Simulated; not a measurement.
# The hydrogen on a lattice site H_O in LaOF (P4/nmm) at charge −1, part 2 of 2

One charge state (−1) of a hydrogen on a lattice site in LaOF (P4/nmm), run in a cell of 48 host atoms with 1 O taken out and 1 H put in.

Plane-wave PAW DFT, r2SCAN; relaxation and single points of a defect supercell at fixed charge in a uniform background.

So far: Starting point; Relaxation, r2SCAN.

## Step 3: Levels and charges at this geometry

Level of this step: plane-wave PAW DFT, r2SCAN; single point of a charged defect supercell on the structure relaxed with r2SCAN.

The relaxed structure is kept and the sampling changed to a 2×2×2 shifted mesh. This run also reports how far each state near the gap is spread, and the spin density at the nuclei.

The sampling is now a 2×2×2 shifted mesh.

qm1_M2.point/input.yaml reads:

```yaml
crystal:
  checkpoint: "../qm1_M2.relax_smeared.run"
  host: checkpoint
total_charge: -1
basis:
  ecutwfc: 500
  xc_grid: 2
hamiltonian:
  xc: r2scan
kpoints:
  mp_grid: { grid: [2, 2, 2], shift: [0.5, 0.5, 0.5] }
magnetization:
  spin_polarized: true
  initial_magnetization: 2
  spin_locking: { lock_magnetization: hard }
scf:
  occupations: { method: fermi_dirac, width: 0.01 }
  max_iter: 80
output:
  forces: true
  eigenvalues: true
  charged_corrections:
    epsilon: [3.78, 3.78, 3.33]
    static_epsilon: [17.99, 17.99, 12.96]
    defect_position: [0.5, 0.5, 0.75]
  eigenstates: { localisation: true }
  populations: true
  efg: {}
  band_densities: [{ bands: [v1, v1] }, { bands: [c1, c1] }]
  write_density: true
  write_potential: true
  volumetric_format: npy
checkpoint:
  read: "../qm1_M2.relax_smeared.run"
  write: "../qm1_M2.point.run"
  compress: false
  write_wavefunctions: false
  write_every: 100000
```

Run with:

```bash
$ dft run input.yaml --threads 4 --pin off --max-ram 7536MiB --backend cpu --events-out ev --progress --plain --runs-dir out
```

Numbers of over 12 decimals in the logs are rounded to 6 here.

What it wrote:

```text
[...]
crystal.checkpoint: the structure is that of <dir>, a `relax` run, at its step 12: its result, under r2scan at a charge of -1 e; 48 atoms read, 0 with a starting moment; crystal.structure_sha256 for this input is
La: projections on atomic orbitals take those of the free atom [Kr 4d10] 4f0 5s2 5p6 5d1 6s2, of charge +0.00 (hamiltonian.pseudopotentials.projection_atoms); the dataset's partial waves leave at most 1.9e-5 of an orbital's norm unspanned inside its sphere
La: output.efg is read without spin–orbit coupling, which moves field gradients at and beside such atoms by some per cent and up to a factor of two; PAW files take it under magnetization.noncollinear and magnetization.spin_orbit
[...]
Crystal: 48 atoms, lattice volume = 774.560 Å³
Basis set: ecut = 500 eV, 19643 PW (Γ), exchange–correlation on 120×120×180 points (8 copies of the dense FFT grid, shifted against one another)
Bands: 239, of which v1, the nominal top of the filled ones, is band 190 counted from 1 (189 counted from 0)
Symmetry: 1 space group operations
[...]
k-points: 4 of 8 (time reversal used)
[...]
Stability of the state it starts from, as read at its close in the collinear treatment: not read, because the mixer in use, unlike msr1, does not test its closes by its own steps (another_mixer); its run was given moments
Starting moments: Σ|m| = 2 μB on 48 of 48 sites; this step starts from the density that it was given
[...]
SCF iter  12: F=-121831.355679 eV  HF=-121831.355679 eV  |F-HF|=8.63e-9  |Δ(HF+E_count)|=   5.92e-8  Δρ=5.29e-7 (↑5.27e-7 ↓5.29e-7)  dr2=6.62e-9  dr2_τ=1.06e-10  dr2_m=7.68e-11  M=2.000 μB ∫|m|=2.046 μB  ethr=7.54e-12  ⟨swp⟩=9.8  Hψ=11169  notcnv=0
SCF 1 converged in 12 iterations: F = -121831.355679 eV  dr2 = 6.62e-9
[...]
this state was not tested for a lower state beside it, because the mixer in use, unlike msr1, does not test its closes by its own steps (another_mixer; see scf.mixing.algorithm and scf.lower_state_search)
SCF converged after 12 iterations
Magnetization: 2.0000 μB (191.0000 up, 189.0000 down)
Absolute magnetization: 2.0497 μB (∫|ρ↑−ρ↓|, with the PAW one-centre terms)
[...]
Per-site moments (μB) at R_I (Å): [(0.00176128, 0.986972), (0.000473564, 0.986921), (5.579712541646703e-5, 0.987133), [... 45 left out ...]
Free energy (F): -121831.355679 eV
[...]
Internal energy: -121831.355679 eV  (E = F + TS)
E sigma→0 (E₀):  -121831.355679 eV
Fermi energy:    12.335072 (↑ 12.343905, ↓ 10.125092) eV
[...]
--- Forces (eV/Å), atoms counted from 1 ---
  atom   1  La     0.00797760     0.00786081    -0.04422190
  atom   2  La    -0.00269838     0.00553378     0.06392161
  [... 7 atoms left out ...]
  atom  10  O     -0.04291348    -0.02458486    -0.03440106
  [... 8 atoms left out ...]
  atom  19  La     0.06707506     0.01456983    -0.08376482
  [... 12 atoms left out ...]
  atom  32  La     0.01490440     0.08499812     0.14825905
  [... 1 atom left out ...]
  atom  34  O      0.00713906    -0.00623312    -0.00034313
  [... 7 atoms left out ...]
  atom  42  F     -0.00117944     0.01671908     0.03680114
  atom  43  La    -0.08278016    -0.01519435    -0.14650830
  atom  44  La    -0.01719722    -0.07143901     0.08297418
  atom  45  H     -0.00914032     0.00907086     0.00051986
  atom  46  O      0.02253652     0.04280962     0.03215272
  [... 1 atom left out ...]
  atom  48  F     -0.01530633     0.00445538    -0.03745228
  max |Σ_I F_I| component: 1.61e-3 eV/Å
--- PAW observables at the nuclei: V_zz in 10²¹ V/m², potentials from the cell's mean, atoms counted from 1 ---
  [... 18 lines on atoms farther from the defect left out ...]
  atom  10  O  V_zz =    -1.207455   η = 0.6382   by run symmetry: allowed
            electrostatic potential = -627.170173 V   contact ρ = 2152.649168 e/Å³   contact ρ_s (e/Å³): all electrons +0.051811, valence +0.095329
  [... 16 lines on atoms farther from the defect left out ...]
  atom  19  La V_zz =    +8.645349   η = 0.6387   by run symmetry: allowed
[...]
atom  32  La V_zz =    +6.694197   η = 0.5495   by run symmetry: allowed
[...]
atom  34  O  V_zz =    +0.512318   η = 0.4682   by run symmetry: allowed
[...]
atom  42  F  V_zz =    -0.971852   η = 0.4663   by run symmetry: allowed
[...]
atom  43  La V_zz =    +6.713917   η = 0.5555   by run symmetry: allowed
[...]
atom  44  La V_zz =    +8.642444   η = 0.6428   by run symmetry: allowed
[...]
atom  45  H  V_zz =    +0.085172   η = 0.5613   by run symmetry: allowed
[...]
atom  46  O  V_zz =    -1.206583   η = 0.6235   by run symmetry: allowed
[...]
atom  48  F  V_zz =    -0.972935   η = 0.4595   by run symmetry: allowed
[...]
F Makov-Payne    = n/a  (the rows are of the electrons' constant alone; dft place-levels tells what screens the charge)
[...]
--- Band table (eV; the first three rows and the last of 8) ---
[...]
[... further k-points left out ...]
--- Löwdin populations: 48 sites ---
  site symbol       q [e]    m [muB]
     0     La      9.9281     0.0035
     1     La      9.9126     0.0015
  [... 7 atoms left out ...]
     9      O      6.5786     0.0169
  [... 8 atoms left out ...]
    18     La     10.1261     0.4432
  [... 12 atoms left out ...]
    31     La     10.0477     0.2527
  [... 1 atom left out ...]
    33      O      6.6021     0.0061
  [... 7 atoms left out ...]
    41      F      7.4703     0.0094
    42     La     10.0478     0.2529
    43     La     10.1274     0.4462
    44      H      1.1976    -0.0120
    45      O      6.5783     0.0170
  [... 1 atom left out ...]
    47      F      7.4701     0.0094
  spilling = 0.002326 (of n_electrons = 380.000000)
--- Band densities, each state counted as filled ---
  window                                       electrons  max residual (eV)  cut levels
  bands: [v1, v1]                    1.000000 + 1.000000             5.0e-4           0
  bands: [c1, c1]                    1.000000 + 1.000000             4.8e-4           0
```

Run time: 78 s. Hardware: 4 threads of AMD EPYC 9R45, shared host; peak memory 5.3 GiB.

Reading the cycles: dr2 is the Hartree energy of the density residual (eV), the measure of convergence; HF is the Harris–Foulkes estimate of the energy, which meets the free energy F at convergence.

Under r2SCAN at a 2×2×2 shifted mesh the largest force component on this structure is 0.15 eV/Å, so it isn't at rest in these settings.

States next to the filling edge at the first k-point, on the run's own zero (eigenstates.tsv). The participation number counts the atoms that a state is spread over, of 48; bands count from 0.

```tsv
spin	band	energy (eV)	occupation	participation	largest share on	share
down	183	7.443	1.00	16.1	O15	0.09
down	184	7.450	1.00	10.9	O28	0.12
down	185	7.518	1.00	14.9	O21	0.10
down	186	7.529	1.00	11.3	O4	0.12
down	187	7.594	1.00	10.4	O9	0.14
down	188	7.633	1.00	8.9	O9	0.18
down	189	12.631	0.00	21.4	H45	0.10
down	190	12.715	0.00	36.4	La13	0.04
down	191	12.738	0.00	30.3	H45	0.08
down	192	12.774	0.00	33.6	H45	0.06
down	193	12.909	0.00	25.9	La38	0.07
up	185	7.491	1.00	18.4	O9	0.09
up	186	7.527	1.00	10.0	O39	0.13
up	187	7.549	1.00	10.1	O9	0.17
up	188	7.599	1.00	8.7	O9	0.18
up	189	11.718	1.00	13.4	H45	0.16
up	190	12.042	1.00	15.7	H45	0.14
up	191	12.642	0.00	16.2	H45	0.13
up	192	12.735	0.00	24.8	La38	0.07
up	193	12.885	0.00	24.4	La38	0.08
up	194	12.921	0.00	24.5	La13	0.08
up	195	12.958	0.00	25.5	La25	0.07
```

Under r2SCAN at the first k-point of a 2×2×2 shifted mesh, the highest filled state is spin up, spread over 16 of 48 atoms, and the lowest empty one, 0.59 eV above it, is spin down, spread over 21 of 48 atoms.

Valence electrons by atom (Löwdin), nearest atoms first, with the excess over far atoms of the same element, which can also hold differences between inequivalent host sites (the log counts sites from 0):

```tsv
atom	distance from the centre (Å)	electrons	excess
H45	0.08	1.198	-
La44	2.36	10.127	0.202
La19	2.36	10.126	0.200
La43	2.43	10.048	0.122
La32	2.44	10.048	0.122
O34	2.81	6.602	0.010
O46	2.88	6.578	-0.014
O10	2.89	6.579	-0.013
```

The largest moments in the atoms' spheres: La44 0.11, La19 0.10, La43 0.06, La32 0.06, H45 0.04, O22 0.04 μB.

Isotropic hyperfine couplings from the contact spin densities (Fermi contact term with core polarisation, no dipolar part), the largest:

```tsv
atom	isotope	distance from the centre (Å)	contact spin density (e/Å³)	A (MHz)
F42	19F	2.95	0.102	31.8
F48	19F	2.95	0.102	31.6
H45	1H	0.08	-0.0617	-20.4
F18	19F	5.01	0.0552	17.2
F36	19F	5.02	0.0546	17.0
F17	19F	4.15	0.0516	16.1
F23	19F	4.15	0.0515	16.0
F24	19F	5.00	0.0506	15.8
F30	19F	4.99	0.0504	15.7
La20	139La	4.73	0.310	14.6
```

Spin density in the ac plane at fractional y = 0.500, through the centre, with atoms of La and O and F and H within 0.45 Å of it.

Ten even steps from '_' (-0.021 e/Å³) to '@' (0.063 e/Å³), each cell a mean:
```
::::::::----==--::::::====::::::----::::::::::
::::::::--==++==::::::::::::::--==--::::::::::
::::::----++**==------------::--==++==----::::
::::::--==##%%++==--------------++**++----::::
::::::----==##++::::::::------====--::::::----
--::::::::++@@@@**--..____::--====--::::::::--
==::::--==**@@@@%%**--....::--------::::::::::
::::::--++##%%@@@@%%++--::--------::::::::::::
::::--==++**%%@@@@%%++==----------::::::::::::
::::--==++****##**++==--::::::::::::::::::::::
::::::--====++++==--::::::::::::::::::::::::::
==--::::----==----::--##==--::::::::::::::::--
--::::::--------::::--======::::::::::::::::--
::::::::::----::::::::::::::::::::::::::::::::
::::::::::----::::::::::::::::::::::::::::::::
::::::::::----::::::::::::::::::::::::::::::::
::::::::::::::::::::::::::::::::::::::::::::::
::::::::::::::::::::::::::::::::::::::::::::::
::::::::::::::::::::::::::::::::::::::::::::::
::::::::::::::::::::::::::::::::::::::::::::::
::::::::::::::::::::::::::::::::::::::::::::::
::::::::::::::::::::::::::::::::::::::::::::::
::::::::::::::::::::::::::::::::::::::::::::::
--::::::::::::::::::::++==::::::::::::::::::::
```
Columns run along a (8.2 Å), rows up along c (11.7 Å). Atoms in or near the plane, at fractional coordinates: La at (0.25, 0.36), O at (0.00, 0.25), F at (0.00, 0.00), La at (0.25, 0.85), O at (0.00, 0.75), F at (0.99, 0.50), La at (0.75, 0.36), O at (0.50, 0.25), F at (0.50, 0.00), La at (0.75, 0.86), H at (0.51, 0.75), F at (0.51, 0.50).

Electrostatic potential energy in the ac plane at fractional y = 0.500, through the centre, with atoms of La and O and F and H within 0.45 Å of it. With pseudopotentials it is smooth inside the atoms' cores, unlike the true potential.

Values in eV, 13 rows by 16 columns, each cell a mean:
```
-10   6   6  -3  -5   2   9  -3  -9   6   5  -6  -9   0   8  -5
 12   7 -15 -29 -23 -27   0  11  12   7 -16 -29 -21 -29   0  11
-10   5  -5 -23 -25 -15   5   8   4   9  -3 -21 -23 -12   5  -6
-20   5  12   9   9  11  12   5  -7  11  11   9   9  11  10 -14
 12  13  13  14  14  14  14  13  12  12  13  13  13  13  13  12
  4  12  13  13  13  14  13   9   3  10  13  13  13  13  12   6
-29   2  10   8   7   9  11 -16 -32  -8  11   8   7  10   7 -25
  8   8  -6 -24 -26 -17   4   9   7   8  -5 -23 -25 -15   5   8
  9   7 -15 -30 -23 -27   0  10  10   7 -16 -29 -23 -28   1  10
-30  -2   7  -1  -4   4   8 -22 -30  -1   7  -3  -6   3   7 -20
  0  11  13  12  12  13  13   4   0  11  13  12  12  12  13   5
 12  13  13  13  13  13  13  12  12  12  13  13  12  12  13  12
-21   4  13  12  12  12  12 -14 -22   3  12  11  11  12  10 -14
```
Columns run along a (8.2 Å; values clipped at the 3rd and 97th percentile), rows up along c (11.7 Å). Atoms in or near the plane, at fractional coordinates: La at (0.25, 0.36), O at (0.00, 0.25), F at (0.00, 0.00), La at (0.25, 0.85), O at (0.00, 0.75), F at (0.99, 0.50), La at (0.75, 0.36), O at (0.50, 0.25), F at (0.50, 0.00), La at (0.75, 0.86), H at (0.51, 0.75), F at (0.51, 0.50).

Valence density in the ac plane at fractional y = 0.500, through the centre, with atoms of La and O and F and H within 0.45 Å of it. It is the smooth field of the valence electrons, not physical close to the nuclei.

Ten steps, logarithmic in the rise over the least value, from '_' (0 e/Å³) to '@' (10 e/Å³), each cell a mean:
```
@@##==::..::::....--**%%%%++::::::::::::::++%%
==--::--==++++==--::--==--::::==++++++==--::==
....::==++******++::........--++**++**++==::..
::::--++**++++**++--........--++**++**++==::::
**++--==++****++==::::----::--==++++++==--==**
%%##==::--====--::::--++++--::::------::--**%%
%%**==::..........::--====--....______..--++##
==--::..______........::::..____________..::==
....____________..........________________....
::..________________........______________....
**==::____________..==++++==::__________..--++
@@##==..________..--**@@@@##--..______..--**@@
@@##--::::::::::..--**%%@@**--::::::::..--**%%
==--::--==++++++--::--====--::==++++++==::--==
....::==****++**++::........--++**++**++--::..
::::--==**++++**++--::::::::==++**++**++==::::
**++--==++++++++==--++**++==--==++**++++--==++
%%##++--::------::==##%%%%**--::--==--::--++%%
%%##==::..____....==**%%##++::..........::++##
==--::..________..::--====--..__________..::==
....________________........______________....
::..________________..::::..______________..::
**++::..__________::++****==..__________..--**
@@%%==..________..==##@@@@**::..______..::**@@
```
Columns run along a (8.2 Å), rows up along c (11.7 Å). Atoms in or near the plane, at fractional coordinates: La at (0.25, 0.36), O at (0.00, 0.25), F at (0.00, 0.00), La at (0.25, 0.85), O at (0.00, 0.75), F at (0.99, 0.50), La at (0.75, 0.36), O at (0.50, 0.25), F at (0.50, 0.00), La at (0.75, 0.86), H at (0.51, 0.75), F at (0.51, 0.50).

From the caveats of place-levels on the r2SCAN run of this state at a 2×2×2 shifted mesh, each cut to its opening words:

- charge −1 (2 μB): it parts from the run at its places by a charge that spreads by about 1.4 Å along one vector (1.4 Å or more is wide), by its potential at epsilon [3.78, 3.78, [...]
- charge −1 (2 μB): flagged: stability check not made

## Step 4: Results

- charge: −1
- total moment: 2.00 μB, locked in the input
- energy gained in the first finished relaxation of this state as set up: 1.33 eV, from the randomly displaced start
- largest displacement from the ideal sites: 0.12 Å
- neighbours of H45: La 2.39, La 2.39, La 2.41, La 2.41, O 2.73, O 2.88, O 2.88 Å
- move of H45 off its site: 0.08 Å
- highest filled state at the first k-point: spin up, spread over 16 of 48 atoms
- lowest empty state at the first k-point: 0.59 eV above it, spin down, spread over 21 of 48 atoms

At charge −1 the cell relaxes by 1.33 eV from its start (a figure that depends in part on that start) in its first finished relaxation; after the last one (r2SCAN) atoms stand up to 0.12 Å from the ideal sites; at the first k-point the highest filled state is spread over 16 of 48 atoms and the lowest empty one lies 0.59 eV above it. place-levels (r2SCAN) holds charge −1 at 2 μB (lowest) and 0 μB (0.25 eV over the lowest), and puts (0/−1) at 4.67 eV above the valence top, with a gap of 5.04 eV. The energy fell by 1.333 eV from the randomly displaced start; against the sites as typed, O22 ends farthest off, by 0.12 Å, once the mean shift is taken out. Against a neutral run at the same places, place-levels reads the difference in charge as wide (1.45 Å where it is widest against the cell, wide from 1.41 Å); the carrier so read can be that of either run. Keep in mind: the images are only 8.2 Å apart; r2SCAN makes the gap too small and tends to spread out bound carriers; spin–orbit coupling, which can matter with heavy atoms, is left out; force components of up to 0.15 eV/Å remain in a run at the final settings.

[Logs are printed without paths, hosts, clocks, repeated set-up lines and the standing remarks that a program may print on its own settings, such as how far it seeks lower states.]

[Hosts, paths, dates, database ids (printed as entryN), source tags and the programs' standing remarks are cut or masked in the printed files.]

[A defect's name tells the site on which it was built; relaxed atoms can leave that site.]

[For some hosts the program warned that the k-mesh of the response run may be too coarse for force constants and the static dielectric constant; such warnings are not shown here.]
